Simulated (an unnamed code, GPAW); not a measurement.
## HfS2 (model structure): what the settings do to the optical spectrum

Aim: to see which settings the spectrum of HfS2 (model structure) depends on. The structure is a model built here, which may or may not match a known phase. The cell is first relaxed with the unnamed code.

Calculated with GPAW 26.7.0; DFT, RPBE, plane-wave PAW (GPAW data sets), scalar-relativistic, RPA, optical limit.

**1. The structure**

The cell holds 3 atoms: 1 Hf and 2 S. Cell: a = 3.551 Å, b = 3.551 Å, c = 29.611 Å, α = 90.0°, β = 90.0°, γ = 120.0°. All Ti replaced by Hf in a single layer of TiS2. Vacuum lies along c. The height across the vacuum is the one that the program set for its solve, not the one typed.

**2. Relaxation**

Spectra hang on bond lengths, so the cell is first brought to its minimum.

This step: DFT, RPBE, plane-wave PAW, default files, scalar-relativistic, relaxation (unnamed code).

input.yaml reads:

```yaml
crystal:
  lattice:
    - [3.55073497, 0.0, 0.0]
    - [-1.77536749, 3.07502668, 0.0]
    - [0.0, 0.0, 18.80316428]
  atoms:
    - { symbol: Hf, position: [0.0, 0.0, 0.50009571] }
    - { symbol: S, position: [0.66666667, 0.33333333, 0.57725939] }
    - { symbol: S, position: [0.33333333, 0.66666667, 0.42274061] }
  periodic: [true, true, false]
kpoints:
  mp_grid: { grid: [7, 7, 1] }
scf:
  occupations: { method: fermi_dirac, width: 0.05 }
hamiltonian:
  xc: rpbe
output:
  forces: true
  stress: true
relax:
  f_tol: 0.02
  max_steps: 50
  cell: {}
```

The run is started by

```sh
> dft run input.yaml --threads 1 --pin off --max-ram 4096MiB --backend cpu --events-out ev --progress --plain --runs-dir out
```

Numbers of over 12 decimals in the logs are rounded to 6 here.

The log of the run:

```text
[...]
F+E_penalty+E_count = -17549.65404619 eV   max|allowed force component| = 1.214e-2 eV/Å   (the final SCF, on the basis selected at the relaxed cell)
  cell:  # Å, volume = 349.2486 Å³
    - [3.690424, 3.0003190160713003e-9, 0]
    - [-1.845212, 3.196001, 0]
    - [0, 0, 29.610884]
  atoms:
    - { symbol: Hf, position: [0, 0, 0.317524] }
    - { symbol: S, position: [0.666667, 0.333333, 0.366330] }
    - { symbol: S, position: [0.333333, 0.666667, 0.268719] }
[key lines of the parts left out:]
SCF converged after 9 iterations
Free energy (F): -17549.654046 eV
Fermi energy:    -5.702775 eV
P = ½ c Tr σ = 0.0037 N/m
```

Run time: 28 s. Hardware: 1 thread of Arm Neoverse V1, shared host; peak memory 0.44 GiB.

With the open boundary the program solves in a cell lengthened to 29.6 Å along the normal; volumes below are of that cell.

Relaxation path:

```
step  energy less that of the first step (eV)  largest force component (eV/Å)  volume (Å³)
   1                                   0.0000                          0.7263       323.31
   2                                  -0.1309                          0.3171       347.15
   3                                  -0.1351                          0.1579       353.49
   4                                  -0.1401                          0.0126       349.25
  5*                                  -0.1410                          0.0121       349.25
```

Relaxation steps marked * repeat the geometry before them on a plane-wave basis chosen anew for their cell, so energy and pressure can jump there.

Forces are held to the 6 operations that the run works with; a distortion that breaks them can't arise in this run.

```
cell as run  before  after  change
      a (Å)   3.551  3.690  +3.9 %
      b (Å)   3.551  3.690  +3.9 %
```

The relaxed structure:

```cif
data_structure
_symmetry_space_group_name_H-M 'P 1'
_symmetry_Int_Tables_number 1
_cell_length_a 3.6904
_cell_length_b 3.6904
_cell_length_c 29.6109
_cell_angle_alpha 90.000
_cell_angle_beta 90.000
_cell_angle_gamma 120.000
_cell_volume 349.25
loop_
_atom_site_label
_atom_site_type_symbol
_atom_site_fract_x
_atom_site_fract_y
_atom_site_fract_z
_atom_site_occupancy
Hf1 Hf 0.00000 0.00000 0.31752 1
S2 S 0.66667 0.33333 0.36633 1
S3 S 0.33333 0.66667 0.26872 1
```

The relaxation ends with a largest force component of 0.012 eV/Å.

**3. Ground state**

The self-consistent density comes first; it also tells whether there is a gap, which decides the occupations and the need for a Drude term.

This step: DFT, RPBE, plane-wave PAW (GPAW data sets), scalar-relativistic, ground state (GPAW 26.7.0).

The cell differs from the one that the last finished run ended in (c 29.611 → 18.803 Å).

gs.py reads:

```python
from ase import Atoms
from ase.dft.bandgap import bandgap
from gpaw import GPAW, PW, FermiDirac

atoms = Atoms(['Hf', 'S', 'S'],
              cell=[[3.69042440, 0.00000000, 0.00000000],
                    [-1.84521220, 3.19600128, 0.00000000],
                    [0.00000000, 0.00000000, 18.80316428]],
              scaled_positions=[[0.00000000, 1.00000000, 0.49999979],
                                [0.66666667, 0.33333333, 0.57685821],
                                [0.33333333, 0.66666667, 0.42314179]],
              pbc=[True, True, False])
atoms.calc = GPAW(mode=PW(400), xc='RPBE', kpts={'size': (7, 7, 1), 'gamma': True},
                  occupations=FermiDirac(0.05), maxiter=150, txt='gs.txt')
print('energy (eV)', atoms.get_potential_energy())
print('Fermi level (eV)', atoms.calc.get_fermi_level())
print('valence electrons', atoms.calc.get_number_of_electrons())
print('gap (eV)', bandgap(atoms.calc, output=None)[0])
print('direct gap (eV)', bandgap(atoms.calc, direct=True, output=None)[0])
atoms.calc.write('gs.gpw')
```

The run is started by

```sh
> OMP_NUM_THREADS=1 python gs.py
```

The log of the run:

```text
__  _  _
 | _ |_)|_||  |
 |__||  | ||/\| - 26.7.0

Versions:
  Python: 3.12.14
  ASE:    3.29.0
  Numpy:  2.5.5
  Scipy:  1.18.1
  Libxc:  7.0.0

Input parameters:
  mode=PW(ecut=400.0),
  kpts=MonkhorstPack(size=(7, 7, 1), gamma=True),
  maxiter=150,
  occupations=Occupations(name='fermi-dirac', width=0.05, fixmagmom=False),
  xc=XC(name='RPBE')

Diagonalizing LCAO Hamiltonian
Converting LCAO to pw mode

[...]
|         17 |         2.779 |     0.000 |
|         18 |         3.179 |     0.000 |

Gap: 1.492 eV
Transition (v -> c):
  (s=0, k=0, n=11, [0.00, 0.00, 0.00]) -> (s=0, k=5, n=12, [0.43, 0.00, 0.00])
Direct/indirect transitions are different
Direct gap: 2.151 eV
Transition at: (s=0, k=0, n=11, [0.00, 0.00, 0.00])
vacuum-level: 3.528  # V

--- standard output ---
energy (eV) -19.492811
Fermi level (eV) -2.186492
valence electrons 24.0
gap (eV) 1.492388
direct gap (eV) 2.151275
[key lines of the parts left out:]
Converged in 14 steps
Free energy:     -19.492811
dipole moment: (-6.698174, -11.601581, -0.000077)  # |e|*Ang
```

Numbers from this step:

* energy: -19.49 eV
* Fermi energy: -2.186 eV
* gap on the k-mesh: 1.492 eV
* direct gap on the mesh: 2.151 eV
* electrons: 24

There is a gap, 1.49 eV on this mesh (points off the mesh can give less), so no carriers' term is needed.

**4. Bands for the response**

At the fixed density, many empty bands are solved on the mesh of the response, since the spectrum sums over them.

This step: DFT, RPBE, plane-wave PAW (GPAW data sets), scalar-relativistic, bands at fixed density (GPAW 26.7.0).

nscf.py reads:

```python
from ase.dft.bandgap import bandgap
from gpaw import GPAW, FermiDirac

calc = GPAW('gs.gpw').fixed_density(kpts={'size': (18, 18, 1), 'gamma': True}, nbands=55, convergence={'bands': 49},
                                    occupations=FermiDirac(0.001), txt='nscf.txt')
print('gap (eV)', bandgap(calc, output=None)[0])
print('direct gap (eV)', bandgap(calc, direct=True, output=None)[0])
print('top band over the Fermi level (eV)', min(calc.get_eigenvalues(kpt=k)[48] for k in range(len(calc.get_ibz_k_points()))) - calc.get_fermi_level())
calc.write('full.gpw', mode='all')
```

The run is started by

```sh
> OMP_NUM_THREADS=1 python nscf.py
```

The log of the run:

```text
Diagonalizing LCAO Hamiltonian
Converting LCAO to pw mode
convergence criteria:
- Maximum integral of absolute [eigenst]ate change: 4e-08 eV^2 / valence electron
maximum number of iterations: 150

SCF iterations
|iter     |      energy | eigst |  dens |
|iter:   1||             | +3.41 |       |
|iter:   2||             | +2.10 |       |
|iter:   3||             | +1.18 |       |
[...]
|iter:  13||             | -6.51 |       |
|iter:  14||             | -7.02 |       |
|iter:  15||             | -7.41c|       |
SCF steps: 15
  __  _  _
 | _ |_)|_||  |
 |__||  | ||/\| - 26.7.0

Versions:
  Python: 3.12.14
  ASE:    3.29.0
  Numpy:  2.5.5
  Scipy:  1.18.1
  Libxc:  7.0.0

Input parameters:
  mode=PW(ecut=400.0),
  convergence={'bands': 49},
  gpts=array([18, 18, 90]),
  kpts=MonkhorstPack(size=(18, 18, 1), gamma=True),
  maxiter=150,
  nbands=55,
  occupations=Occupations(name='fermi-dirac', width=0.001, fixmagmom=False),
  parallel={},
  xc=XC(name='RPBE')

--- standard output ---
gap (eV) 1.462266
direct gap (eV) 2.151275
top band over the Fermi level (eV) 17.488349
```

This step gave:

```
gap on the k-mesh : 1.462 eV
```

**5. Dielectric function, RPA**

Transitions between filled and empty bands, summed over the zone, give the optical response, so mesh, band count and broadening shape it.

The induced potential is part of this response.

This step: DFT, RPBE, plane-wave PAW (GPAW data sets), scalar-relativistic, RPA, optical limit (GPAW 26.7.0).

df.py reads:

```python
from gpaw.response.df import DielectricFunction

df = DielectricFunction('full.gpw', frequencies={'type': 'nonlinear', 'domega0': 0.03, 'omega2': 8},
                        ecut=30,
                        eta=0.2,
                        nbands=49,
                        truncation='2D',
                        txt='df.txt')
for direction in ['x', 'z']:
    df.get_polarizability(xc='RPA', direction=direction, filename=f'df_{direction}.csv')
```

The run is started by

```sh
> OMP_NUM_THREADS=1 python df.py
```

The log of the run:

```text
Using integrator: PointIntegrator
NonLinearFrequencyDescriptor(from 0.000 to 83.625 eV, 524 points)
Nonperiodic BCs:  [False False  True]
Using integrator: PointIntegrator
NonLinearFrequencyDescriptor(from 0.000 to 83.625 eV, 524 points)
Nonperiodic BCs:  [False False  True]

Calculating chi0 body with:
    Ground state adapter containing:
    Number of spins: 1
    Number of kpoints: 324
    Number of irreducible kpoints: 37
    Number of completely occupied states: 12
    Number of partially occupied states: 12

    Linear response parametrization:
    q_c: [0.0, 0.0, 0.0]
[...]
Calculating chi0 optical extensions with:
    Ground state adapter containing:
    Number of spins: 1
    Number of kpoints: 324
    Number of irreducible kpoints: 37
    Number of completely occupied states: 12
    Number of partially occupied states: 12

    Linear response parametrization:
    Number of frequency points: 524
    Planewave cutoff: 30.0
    Number of bands: 49
    Number of planewaves: 83
    Broadening (eta): 0.2
Integrating chi0 head and wings.

Symmetries of q_c:
    Direct symmetries (Uq -> q): 6
    Indirect symmetries (TUq -> q): 6
In total 12 allowed symmetries.

37 groups of equivalent kpoints. 88.580247% reduction.

Integral kind: spectral function wings
```

Read-outs, printed or worked out from the files:

- static polarisability along x: 3.361 Å
- strongest absorbance peak: 6.146 eV
- peak absorbance: 12.88 %

Values under the direct gap are tails of Lorentzian lines. Table of absorbance of the free sheet, E ∥ x by photon energy; read off at these points:

```
photon energy (eV)  absorbance of the free sheet, E ∥ x (%)
              0.00                                        0
              0.50                                   0.0175
              1.00                                   0.0856
              1.50                                    0.294
              2.00                                     1.33
              2.50                                     7.08
              2.82                                     9.78
              3.00                                     7.83
              3.50                                     4.84
              4.00                                     3.48
              4.50                                     4.70
              5.00                                     6.74
              5.50                                     10.6
              6.00                                     12.3
              6.12                                     12.9
              6.50                                     12.0
              7.00                                     12.0
              7.50                                     9.24
              8.00                                     8.95
              8.50                                     8.42
              9.00                                     8.73
              9.50                                     8.36
             10.00                                     7.55
             10.50                                     5.88
             11.00                                     4.84
             11.50                                     4.00
             12.00                                     4.40
             12.50                                     4.94
             13.00                                     5.07
             13.34                                     5.72
             13.50                                     5.62
             14.00                                     5.67
             14.50                                     5.27
             15.00                                     5.35
             15.50                                     5.21
             16.00                                     4.80
             16.50                                     3.94
             17.00                                     3.56
```

**6. Scissors of 0.5 eV**

The gap is opened by hand; the transitions move up and the static response falls.

Edit df.py of step 5 so:

```diff
@@ -7,4 +7,5 @@
                         truncation='2D',
+                        eshift=0.5,
                         txt='df.txt')
-for direction in ['x', 'z']:
+for direction in ['x']:
     df.get_polarizability(xc='RPA', direction=direction, filename=f'df_{direction}.csv')
```

The run is started by

```sh
> OMP_NUM_THREADS=1 python df.py
```

The log of the run:

```text
Using integrator: PointIntegrator
NonLinearFrequencyDescriptor(from 0.000 to 83.625 eV, 524 points)
Nonperiodic BCs:  [False False  True]
Using integrator: PointIntegrator
NonLinearFrequencyDescriptor(from 0.000 to 83.625 eV, 524 points)
Nonperiodic BCs:  [False False  True]

Calculating chi0 body with:
    Ground state adapter containing:
    Number of spins: 1
    Number of kpoints: 324
    Number of irreducible kpoints: 37
    Number of completely occupied states: 12
    Number of partially occupied states: 12

    Linear response parametrization:
    q_c: [0.0, 0.0, 0.0]
[...]
Calculating chi0 optical extensions with:
    Ground state adapter containing:
    Number of spins: 1
    Number of kpoints: 324
    Number of irreducible kpoints: 37
    Number of completely occupied states: 12
    Number of partially occupied states: 12

    Linear response parametrization:
    Number of frequency points: 524
    Planewave cutoff: 30.0
    Number of bands: 49
    Number of planewaves: 83
    Broadening (eta): 0.2
Integrating chi0 head and wings.

Symmetries of q_c:
    Direct symmetries (Uq -> q): 6
    Indirect symmetries (TUq -> q): 6
In total 12 allowed symmetries.

37 groups of equivalent kpoints. 88.580247% reduction.

Integral kind: spectral function wings
```

Read-outs, printed or worked out from the files:

| Quantity | Value |
| --- | --- |
| static polarisability along x | 3.007 Å |
| strongest absorbance peak | 6.646 eV |
| peak absorbance | 13.81 % |

The runs together. The absorbance of the free sheet by photon energy; read off at these points:

```
photon energy (eV)  base run (%)  scissors of 0.5 eV (%)
              0.00             0                       0
              0.50        0.0175                  0.0108
              1.00        0.0856                  0.0495
              1.50         0.294                   0.144
              2.00          1.33                   0.408
              2.50          7.08                    1.67
              2.82          9.78                    5.08
              3.00          7.83                    8.40
              3.30          5.11                    11.3
              3.50          4.84                    9.06
              4.00          3.48                    5.53
              4.50          4.70                    3.92
              5.00          6.74                    5.22
              5.50          10.6                    7.38
              6.00          12.3                    11.5
              6.12          12.9                    11.6
              6.50          12.0                    13.2
              6.66          11.9                    13.8
              7.00          12.0                    12.9
              7.50          9.24                    12.7
              8.00          8.95                    9.82
              8.50          8.42                    9.47
              9.00          8.73                    8.89
              9.50          8.36                    9.19
             10.00          7.55                    8.77
             10.50          5.88                    7.92
             11.00          4.84                    6.17
             11.50          4.00                    5.07
             12.00          4.40                    4.19
             12.50          4.94                    4.60
             13.00          5.07                    5.15
             13.34          5.72                    5.07
             13.50          5.62                    5.30
             14.00          5.67                    5.86
             14.50          5.27                    5.90
             15.00          5.35                    5.47
             15.50          5.21                    5.56
             16.00          4.80                    5.41
             16.50          3.94                    4.98
             17.00          3.56                    4.09
```

The static polarisability goes from 3.36 to 3.01 Å and the strongest peak goes from 6.15 to 6.65 eV.

(Part 1 of 2 ends here.)

[Machine, clock and banner lines and Python warnings are left out of the logs.]

[Logs are printed without paths, hosts, clocks, repeated set-up lines and the standing remarks that a program may print on its own settings, such as how far it seeks lower states.]

[Hosts, paths, dates, database ids (printed as entryN), source tags and the programs' standing remarks are cut or masked in the printed files.]
